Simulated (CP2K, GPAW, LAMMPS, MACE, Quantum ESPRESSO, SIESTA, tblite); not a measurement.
# Glassy 72SiO2-20Al2O3-4ZnO-4BaO (mol %) (83 atoms): one structure in several programs

Wanted: errors of other methods on glassy 72SiO2-20Al2O3-4ZnO-4BaO (mol %) (83 atoms). A plane-wave run serves as the reference.

Main program and level: Quantum ESPRESSO 7.5; Kohn-Sham DFT, PBE, SSSP efficiency 1.3.0 pseudopotentials, plane waves.

## 1. Starting point

The cell holds 83 atoms: 18 Si, 10 Al, 1 Zn, 1 Ba and 53 O. Its edges and angles: a = 10.112 Å, b = 10.112 Å, c = 10.112 Å, α = 90.0°, β = 90.0°, γ = 90.0°. 83 atoms (18 Si, 10 Al, 1 Zn, 1 Ba, 53 O) placed at random at 2.62 g/cm³, melted at 4000 K for 10 ps at fixed volume with the Morse and Coulomb pair potential with partial charges (Pedone, Malavasi, Menziani, Cormack and Segre, J. Phys. Chem. B 110, 11780 (2006)). Quenched from 4000 K to 300 K at 20 K/ps and fixed volume, held 10 ps at zero pressure, then minimised at fixed cell.

## 2. Reference: Quantum ESPRESSO, plane waves

pw.in reads:

```
&control
  calculation = 'scf'
  pseudo_dir = './pseudo'
  outdir = './tmp'
  disk_io = 'none'
  tprnfor = .true.
  tstress = .true.
/
&system
  ibrav = 0
  nat = 83
  ntyp = 5
  ecutwfc = 60
  ecutrho = 480
  nosym = .true.
  occupations = 'smearing'
  smearing = 'fd'
  degauss = 0.003675
/
&electrons
  conv_thr = 4.1e-07
  electron_maxstep = 100
  mixing_beta = 0.4
  mixing_mode = 'plain'
  diagonalization = 'david'
/
ATOMIC_SPECIES
Si 28.085 Si.upf
Al 26.982 Al.upf
Zn 65.380 Zn.upf
Ba 137.327 Ba.upf
O 15.999 O.upf
CELL_PARAMETERS angstrom
10.11162 0.00000 0.00000
0.00000 10.11162 0.00000
0.00000 0.00000 10.11162
ATOMIC_POSITIONS crystal
Si 0.12878 0.56526 0.16912
Si 0.69252 0.48403 0.05266
Si 0.04892 0.27496 0.40257
Si 0.44892 0.68471 0.87777
Si 0.18569 0.19600 0.76260
Si 0.00755 0.90303 0.03522
Si 0.84859 0.75203 0.50774
Si 0.60891 0.84291 0.67652
Si 0.53115 0.47214 0.29394
Si 0.62364 0.12768 0.80940
Si 0.28591 0.10889 0.48325
Si 0.13001 0.84373 0.50892
[... 67 atom lines left out ...]
O 0.92641 0.85008 0.16195
O 0.58611 0.14553 0.23120
O 0.66658 0.45791 0.37106
O 0.47426 0.71955 0.02528
K_POINTS gamma
```

Command:

```sh
$ OMP_NUM_THREADS=1 mpirun -np 4 pw.x -in pw.in > output.txt
```

What it wrote:

```text
Program PWSCF
     gamma-point specific algorithms are used
     one sub-group per band group will be used
     scalapack distributed-memory algorithm (size of sub-group:  2*  2 procs)
     Parallelization info
     sticks:   dense  smooth     PW     G-vecs:    dense   smooth      PW
     Min        3486    1743    435               309738   109565   13697
     Max        3488    1746    442               309744   109570   13700
     Sum       13949    6977   1749              1238969   438271   54795
     bravais-lattice index     =            0
     lattice parameter (alat)  =      19.1082  a.u.
     unit-cell volume          =    6976.8409 (a.u.)^3
     number of atoms/cell      =           83
     number of atomic types    =            5
     number of electrons       =       450.00
[... lines left out ...]
     scf convergence threshold =      4.1E-07
[... lines left out ...]
     number of k points=     1  Fermi-Dirac smearing, width (Ry)=  0.0037
[... lines left out ...]
     total energy              =   -3710.13329984 Ry
[... lines left out ...]
     total energy              =   -3715.25436243 Ry
[... lines left out ...]
     total energy              =   -3715.28785207 Ry
[... lines left out ...]
     total energy              =   -3715.33946068 Ry
[... lines left out ...]
     total energy              =   -3715.33946171 Ry
[... lines left out ...]
   -16.1387 -16.0489 -15.8649 -15.8510 -15.6272 -15.4570 -15.4190 -15.2526
   -15.1646 -15.0435 -15.0187 -14.8311 -14.7921 -14.7604 -14.6564 -14.6267
[...]
11.9842  12.0202  12.0609  12.1583  12.2066  12.3068  12.4222  12.4648
    12.4824  12.5770  12.6289  12.6780  12.7024  12.7322  12.8288  12.8726
    12.9143  12.9691  13.0766  13.1412  13.1785  13.2521
     the Fermi energy is     5.8385 ev
!    total energy              =   -3715.33946181 Ry
     estimated scf accuracy    <       0.00000016 Ry
     smearing contrib. (-TS)   =      -0.00000000 Ry
     internal energy E=F+TS    =   -3715.33946181 Ry
     The total energy is F=E-TS. E is the sum of the following terms:
     one-electron contribution =   -1538.05069478 Ry
     hartree contribution      =    1021.02100462 Ry
     xc contribution           =    -605.84859416 Ry
     ewald contribution        =   -1367.28536194 Ry
     one-center paw contrib.   =   -1225.17581555 Ry
     convergence has been achieved in  14 iterations
     Forces acting on atoms (cartesian axes, Ry/au):
     atom    1 type  1   force =     0.00892876    0.01583188   -0.01019767
     atom    2 type  1   force =    -0.00300656   -0.01950816    0.05344595
     atom    3 type  1   force =    -0.03795881   -0.02501933    0.03000591
[...]
atom   82 type  5   force =     0.05407492    0.02332461    0.00040513
     atom   83 type  5   force =     0.01849168   -0.03446659    0.04888221
     Total force =     0.437249     Total SCF correction =     0.000519
     Computing stress (Cartesian axis) and pressure
          total   stress  (Ry/bohr**3)                   (kbar)     P=       90.09
   0.00054795   0.00003035   0.00005676           80.61        4.46        8.35
   0.00003035   0.00078888  -0.00011964            4.46      116.05      -17.60
   0.00005676  -0.00011964   0.00050044            8.35      -17.60       73.62
     Message from routine punch:
     Nothing written, as per user request (disk_io='none')
```

The job ended after 3.6 min (4 MPI ranks of Arm Neoverse V1, shared host; peak memory 3.2 GiB).

Banners, paths, timers and routine set-up lines are dropped from the logs unmarked, and long logs keep their key lines alone; longer cuts are marked.

Numbers from this run:

* r.m.s. force component: 0.7124 eV/Å
* longest force: 2.438 eV/Å
* pressure: 9.009 GPa
* gap (highest filled to lowest empty level): 3.117 eV

## 3. Structure statistics

Density 2.93 g/cm³, 12.46 Å³ an atom.

g(r), total and by pair (bins of 0.2 Å):

| r (Å) | total | O-O | O-Si | O-Al | O-Ba | O-Zn | Si-Si |
| --- | --- | --- | --- | --- | --- | --- | --- |
| 1.50 | 1.59 | 0.00 | 5.75 | 0.00 | 0.00 | 0.00 | 0.00 |
| 1.70 | 3.04 | 0.00 | 6.19 | 8.54 | 0.00 | 0.00 | 0.00 |
| 1.90 | 0.21 | 0.00 | 0.00 | 1.36 | 0.00 | 0.00 | 0.00 |
| 2.10 | 0.13 | 0.00 | 0.00 | 0.19 | 0.00 | 6.65 | 0.00 |
| 2.30 | 0.02 | 0.00 | 0.00 | 0.00 | 0.00 | 1.38 | 0.00 |
| 2.50 | 0.87 | 2.08 | 0.00 | 0.13 | 0.00 | 0.00 | 0.00 |
| 2.70 | 1.53 | 3.61 | 0.00 | 0.11 | 2.09 | 0.00 | 0.00 |
| 2.90 | 1.03 | 1.31 | 0.15 | 0.46 | 3.67 | 0.97 | 0.88 |
| 3.10 | 1.03 | 1.01 | 0.31 | 0.41 | 1.65 | 0.77 | 4.73 |
| 3.30 | 0.97 | 0.85 | 1.07 | 1.23 | 0.00 | 0.68 | 0.24 |
| 3.50 | 0.82 | 0.65 | 1.03 | 0.89 | 1.93 | 1.30 | 0.00 |
| 3.70 | 0.96 | 0.69 | 1.41 | 1.15 | 0.55 | 1.77 | 0.37 |
| 3.90 | 1.04 | 0.38 | 1.69 | 1.53 | 1.01 | 0.51 | 1.17 |
| 4.10 | 1.14 | 0.50 | 1.97 | 1.71 | 1.38 | 0.92 | 0.89 |
| 4.30 | 1.15 | 0.88 | 1.45 | 1.80 | 0.87 | 0.42 | 0.68 |
| 4.50 | 1.01 | 0.92 | 0.96 | 0.89 | 0.77 | 3.06 | 1.52 |
| 4.70 | 0.97 | 1.23 | 0.57 | 0.77 | 1.06 | 1.73 | 1.60 |
| 4.90 | 1.06 | 1.58 | 0.59 | 0.55 | 1.28 | 0.67 | 0.74 |

Bonds by pair of elements; cutoffs follow the first minimum of g(r), held within bounds set by covalent radii, and pairs that aren't listed don't count as bonded:

| pair A-B | cutoff (Å) | bonds | mean length (Å) | spread (Å) | shortest (Å) | B about A | A about B |
| --- | --- | --- | --- | --- | --- | --- | --- |
| O-Si | 2.08 | 72 | 1.61 | 0.038 | 1.54 | 1.36 | 4 |
| O-Al | 2.27 | 40 | 1.75 | 0.071 | 1.67 | 0.755 | 4 |
| O-Ba | 3.29 | 8 | 2.91 | 0.132 | 2.70 | 0.151 | 8 |
| O-Zn | 2.5 | 5 | 2.21 | 0.081 | 2.11 | 0.094 | 5 |

How many atoms have how many bonded neighbours:

| element | mean | 2 | 3 | 4 | 5 | 8 |
| --- | --- | --- | --- | --- | --- | --- |
| Al | 4 | 0 | 0 | 10 | 0 | 0 |
| Ba | 8 | 0 | 0 | 0 | 0 | 1 |
| O | 2.36 | 34 | 19 | 0 | 0 | 0 |
| Si | 4 | 0 | 0 | 18 | 0 | 0 |
| Zn | 5 | 0 | 0 | 0 | 1 | 0 |

Oxygen atoms by the number of network formers (Si, P, Ge, B, Al, As, Ga) bound to them:

| network formers bound to O | O atoms | per cent |
| --- | --- | --- |
| 0 | 0 | 0 |
| 1 | 0 | 0 |
| 2 | 47 | 88.7 |
| 3 | 6 | 11.3 |

Network units: each former by its oxygen neighbours and how many of them bridge to another former:

| former | O neighbours | bridging O | atoms |
| --- | --- | --- | --- |
| Si | 4 | 4 | 18 |
| Al | 4 | 4 | 10 |

Rings of the network by King's shortest-path rule, up to 12 atoms, one path for each pair of neighbours; H, halogens, alkali and alkaline-earth atoms are left out, and the last column divides by all other atoms, bonded or not:

| ring size (atoms) | rings | per network atom |
| --- | --- | --- |
| 4 | 1 | 0.012 |
| 6 | 7 | 0.085 |
| 8 | 12 | 0.146 |
| 10 | 27 | 0.329 |
| 12 | 23 | 0.28 |

## 4. The ladder

The programs:
- CP2K 2026.2: Gaussian basis with GTH pseudopotentials and a plane-wave density; labels give functional, basis (MOLOPT sets; SR short-range, UZH the newer set with its own potentials), grid cutoff/relative cutoff and solver (OT: orbital transformation; TRS4, TC2, SIGN: linear-scaling purification with its sparsity filter), or its built-in tight binding.
- GPAW 26.7.0: PAW with atomic orbitals (LCAO), plane waves or a real-space grid of spacing h.
- MACE: machine-learned potential, published weights.
- Quantum ESPRESSO 7.5: plane waves; labels (QE) give functional, pseudopotential set and cutoffs of waves/density.
- SIESTA 5.4.2: numerical atomic orbitals, whose automatically made sets are far from complete, with PseudoDojo norm-conserving potentials that we converted to its format (checked against plane waves on the same files for H, C, O, Si, Ge and Ca alone); labels give functional, basis size, energy shift and mesh cutoff.
- tblite 0.8.0: extended tight binding, driven from Python.

All use the same cell and atoms; the electronic-structure runs use the same k-mesh, and an electronic temperature of 580 K (0.05 eV) where levels are smeared.

Differences are against the plane-wave reference, forces as r.m.s. over components; share is that over the reference's r.m.s. force, slope the least-squares factor from reference forces to these. Total energies of different programs have different zeros and aren't compared.

| run | Δ force, r.m.s. (meV/Å) | share (%) | slope | Δ pressure (GPa) | Δ gap (eV) | cores | CPU time | memory (GiB) |
| --- | --- | --- | --- | --- | --- | --- | --- | --- |
| reference | - | - | - | - | - | 4 | 14 min | 3.2 |
| CP2K PBE, DZVP-MOLOPT-SR, 280/50 Ry, OT DIIS (coarse) | 203 | 28.5 | 1.000 | -0.347 | -0.104 | 2 | - | - |
| CP2K PBE, DZVP-MOLOPT-SR, 800/50 Ry, TC2 filter 1e-03, SCF 1e-04 (coarse) | 192 | 27.0 | 0.973 | -0.978 | - | 4 | - | - |
| CP2K PBE, DZVP-MOLOPT-SR, 800/50 Ry, TC2 filter 1e-05, SCF 1e-06 | 112 | 15.8 | 0.992 | -0.538 | - | 4 | - | - |
| CP2K PBE, DZVP-MOLOPT-SR, 800/50 Ry, TC2 filter 1e-06, SCF 1e-06 | 112 | 15.8 | 0.992 | -0.538 | - | 4 | - | - |
| CP2K PBE, DZVP-MOLOPT-SR, 800/50 Ry, diagonalisation | 96.2 | 13.5 | 0.997 | -0.526 | -0.0938 | 4 | - | - |
| GPAW PBE, LCAO dzp, h 0.18 Å | 298 | 41.8 | 1.318 | - | -0.121 | 1 | - | - |
| GPAW PBE, LCAO dzp, h 0.22 Å (coarse) | 327 | 45.9 | 1.336 | - | -0.127 | 1 | - | - |
| GPAW PBE, LCAO szp(dzp), h 0.18 Å (coarse) | 324 | 45.5 | 1.335 | - | -0.207 | 1 | - | - |
| GPAW RPBE, LCAO dzp, h 0.18 Å | 341 | 47.9 | 1.363 | - | -0.0142 | 1 | - | - |
| MACE MP-0b2 small potential | 72.6 | 10.2 | 0.963 | -0.303 | - | 1 | - | - |
| MACE MP-0b3 medium potential | 74.2 | 10.4 | 0.963 | -0.507 | - | 1 | - | - |
| MACE MPA-0 medium potential | 58.0 | 8.14 | 0.982 | 0.0109 | - | 1 | - | - |
| QE PBE, gbrv-1.5, 40/200 Ry | 23.9 | 3.36 | 0.987 | 0.071 | 0.0134 | 2 | 4.4 min | 1.5 |
| SIESTA PBE, DZP, shift 0.01 Ry, mesh 500 Ry | 150 | 21.0 | 1.137 | 2.36 | 0.163 | 2 | - | - |
| SIESTA PBE, DZP, shift 0.02 Ry, mesh 500 Ry | 165 | 23.2 | 1.129 | 0.982 | 0.287 | 2 | - | - |
| SIESTA PBE, SZP, shift 0.01 Ry, mesh 500 Ry (coarse) | 364 | 51.2 | 1.388 | 8.12 | 0.700 | 2 | - | - |
| tblite GFN1-xTB | 663 | 93.1 | 1.079 | -6.02 | - | 1 | - | - |

Rows marked coarse were listed beforehand as settings not expected to be converged; some can still land near the reference.

CPU time is summed over cores on a shared host, where runs went side by side, so it is rough. Memory under MPI is the largest rank's times the ranks.

Mean charges by element (e), by run and scheme:

| run | scheme | Si | Al | Zn | Ba | O |
| --- | --- | --- | --- | --- | --- | --- |
| CP2K PBE, DZVP-MOLOPT-SR, 800/50 Ry, TC2 filter 1e-05, SCF 1e-06 | Mulliken | +0.79 | +1.19 | +0.93 | +1.41 | -0.54 |
| CP2K PBE, DZVP-MOLOPT-SR, 800/50 Ry, TC2 filter 1e-06, SCF 1e-06 | Mulliken | +0.79 | +1.19 | +0.93 | +1.41 | -0.54 |
| CP2K PBE, DZVP-MOLOPT-SR, 800/50 Ry, diagonalisation | Mulliken | +0.78 | +1.19 | +0.93 | +1.41 | -0.54 |
| CP2K PBE, DZVP-MOLOPT-SR, 800/50 Ry, diagonalisation | Hirshfeld | +0.53 | +0.50 | +0.64 | +0.56 | -0.30 |
| SIESTA PBE, DZP, shift 0.01 Ry, mesh 500 Ry | Hirshfeld | +0.41 | +0.37 | +0.96 | +0.54 | -0.24 |
| SIESTA PBE, DZP, shift 0.02 Ry, mesh 500 Ry | Hirshfeld | +0.34 | +0.30 | +0.95 | +0.51 | -0.20 |
| tblite GFN1-xTB | Mulliken | +0.97 | +1.18 | +1.17 | -1.88 | -0.54 |

Within one program, basis, potentials and functional, energies share a zero. Each run against its twin at the usual cutoff or grid and solver:

| run | twin | Δ energy (meV/atom) | Δ force, r.m.s. (meV/Å) |
| --- | --- | --- | --- |
| CP2K PBE, DZVP-MOLOPT-SR, 280/50 Ry, OT DIIS | DZVP-MOLOPT-SR, 800/50 Ry, diagonalisation | -3.70 | 177 |
| CP2K PBE, DZVP-MOLOPT-SR, 800/50 Ry, TC2 filter 1e-03, SCF 1e-04 | DZVP-MOLOPT-SR, 800/50 Ry, diagonalisation | 21.2 | 112 |
| CP2K PBE, DZVP-MOLOPT-SR, 800/50 Ry, TC2 filter 1e-05, SCF 1e-06 | DZVP-MOLOPT-SR, 800/50 Ry, diagonalisation | 0.0411 | 24.6 |
| CP2K PBE, DZVP-MOLOPT-SR, 800/50 Ry, TC2 filter 1e-06, SCF 1e-06 | DZVP-MOLOPT-SR, 800/50 Ry, diagonalisation | 0.034 | 24.6 |
| GPAW PBE, LCAO dzp, h 0.22 Å | LCAO dzp, h 0.18 Å | 210 | 106 |

## 5. Summary of results

```
reference r.m.s. force component                       : 0.712 eV/Å
nearest in forces                                      : QE PBE, gbrv-1.5, 40/200 Ry, 3.4 %
farthest in forces                                     : tblite GFN1-xTB, 93 %
```

What this shows: PBE on plane waves or a grid with other potentials, cutoffs or grids, coarse settings apart, differs from the reference by 3.4 % (QE PBE, gbrv-1.5, 40/200 Ry) of the r.m.s. force; this holds the reference's own error, so differences of a few per cent don't tell which side is nearer the exact PBE result. The PBE runs in local orbitals, coarse settings apart, differ by 13 % (CP2K PBE, DZVP-MOLOPT-SR, 800/50 Ry, diagonalisation) to 42 % (GPAW PBE, LCAO dzp, h 0.18 Å); basis, grid and potentials can all enter. Tight binding differs by 93 % (tblite GFN1-xTB); it is another model, with fitted parameters of its own, and the xTB methods hold dispersion. Machine-learned potentials differ by 8.1 % (MACE MPA-0 medium potential) to 10 % (MACE MP-0b3 medium potential); they were trained on other programs' data. Rows with another functional or a dispersion term differ by 48 % (GPAW RPBE, LCAO dzp, h 0.18 Å), which mixes the change of model with differences of basis and potentials. Runs with settings chosen to be coarse differ by 27 % (CP2K PBE, DZVP-MOLOPT-SR, 800/50 Ry, TC2 filter 1e-03, SCF 1e-04) to 51 % (SIESTA PBE, SZP, shift 0.01 Ry, mesh 500 Ry), their programs' other errors included. Of the electronic-structure runs, QE PBE, gbrv-1.5, 40/200 Ry comes nearest, at 3.4 % in 4.4 min against 14 min. SIESTA PBE, SZP, shift 0.01 Ry, mesh 500 Ry stiffens the forces by a factor of 1.39 while following their directions (correlation 0.972); the slopes of the 3 SIESTA runs lie between 1.13 and 1.39. At the same functional, gaps differ from the reference's 3.12 eV by between -0.21 and +0.70 eV. A likely cause of the wide gaps: compact atomic orbitals describe empty levels worse than filled ones. In pressure, SIESTA PBE, SZP, shift 0.01 Ry, mesh 500 Ry misses by +8.1 GPa, at the same functional. Charges hang on model, scheme and program or settings: among these rows the mean for Ba runs from -1.88 to +1.41 e, even in sign. With TC2, tightening the sparsity filter from 1e-03 to 1e-06, and the SCF threshold with it, takes the force difference from the cubic solver from 112 to 25 meV/Å. In the reference: filled and empty levels are parted by 3.12 eV (on the run's k-points); a semilocal functional tends to put such gaps too low. In a disordered cell it changes from sample to sample, and tail or defect levels can set it. In the reference: first main peaks of g(r), for some of the pairs, lie near 2.6 Å (O-O), 1.6 Å (O-Si), 1.8 Å (O-Al), 2.9 Å (O-Ba), 2.2 Å (O-Zn) and 3.1 Å (Si-Si). Periodic xTB results under one method name differ between programs and library versions. The potentials hold different valence shells: 450 electrons in the reference, 442 in CP2K with DZVP-MOLOPT-SR and 442 in GPAW; this bears on differences. The reference's pressure holds the uncorrected Pulay stress of its 60 Ry basis, so small pressure differences, and their order, may be the reference's own error. Machine-learned potentials mimic data converged in k, so the reference's own k-point error enters their differences. The quench rate of 20 K/ps is many orders above laboratory rates, so the cell is likely richer in defects and strain than a real sample. The network of bonds at the start is that of the classical potential that made the cell, and needn't be the one that DFT or experiment would give. The reference's stress is far from hydrostatic: its diagonal is 8.1, 11.6, 7.4 GPa, compression counted positive. The electronic-structure runs sample only Γ, in a cell whose shortest periodic width is 10 Å. Spin–orbit coupling is left out, which matters for the levels of the heavy elements.

[Also dropped from logs without a mark: logging warnings of Python, and SIESTA's first energy breakdown and zero terms.]

[Logs are printed without paths, hosts, clocks, repeated set-up lines and the standing remarks that a program may print on its own settings, such as how far it seeks lower states.]

[Hosts, paths, dates, database ids (printed as entryN), source tags and the programs' standing remarks are cut or masked in the printed files.]
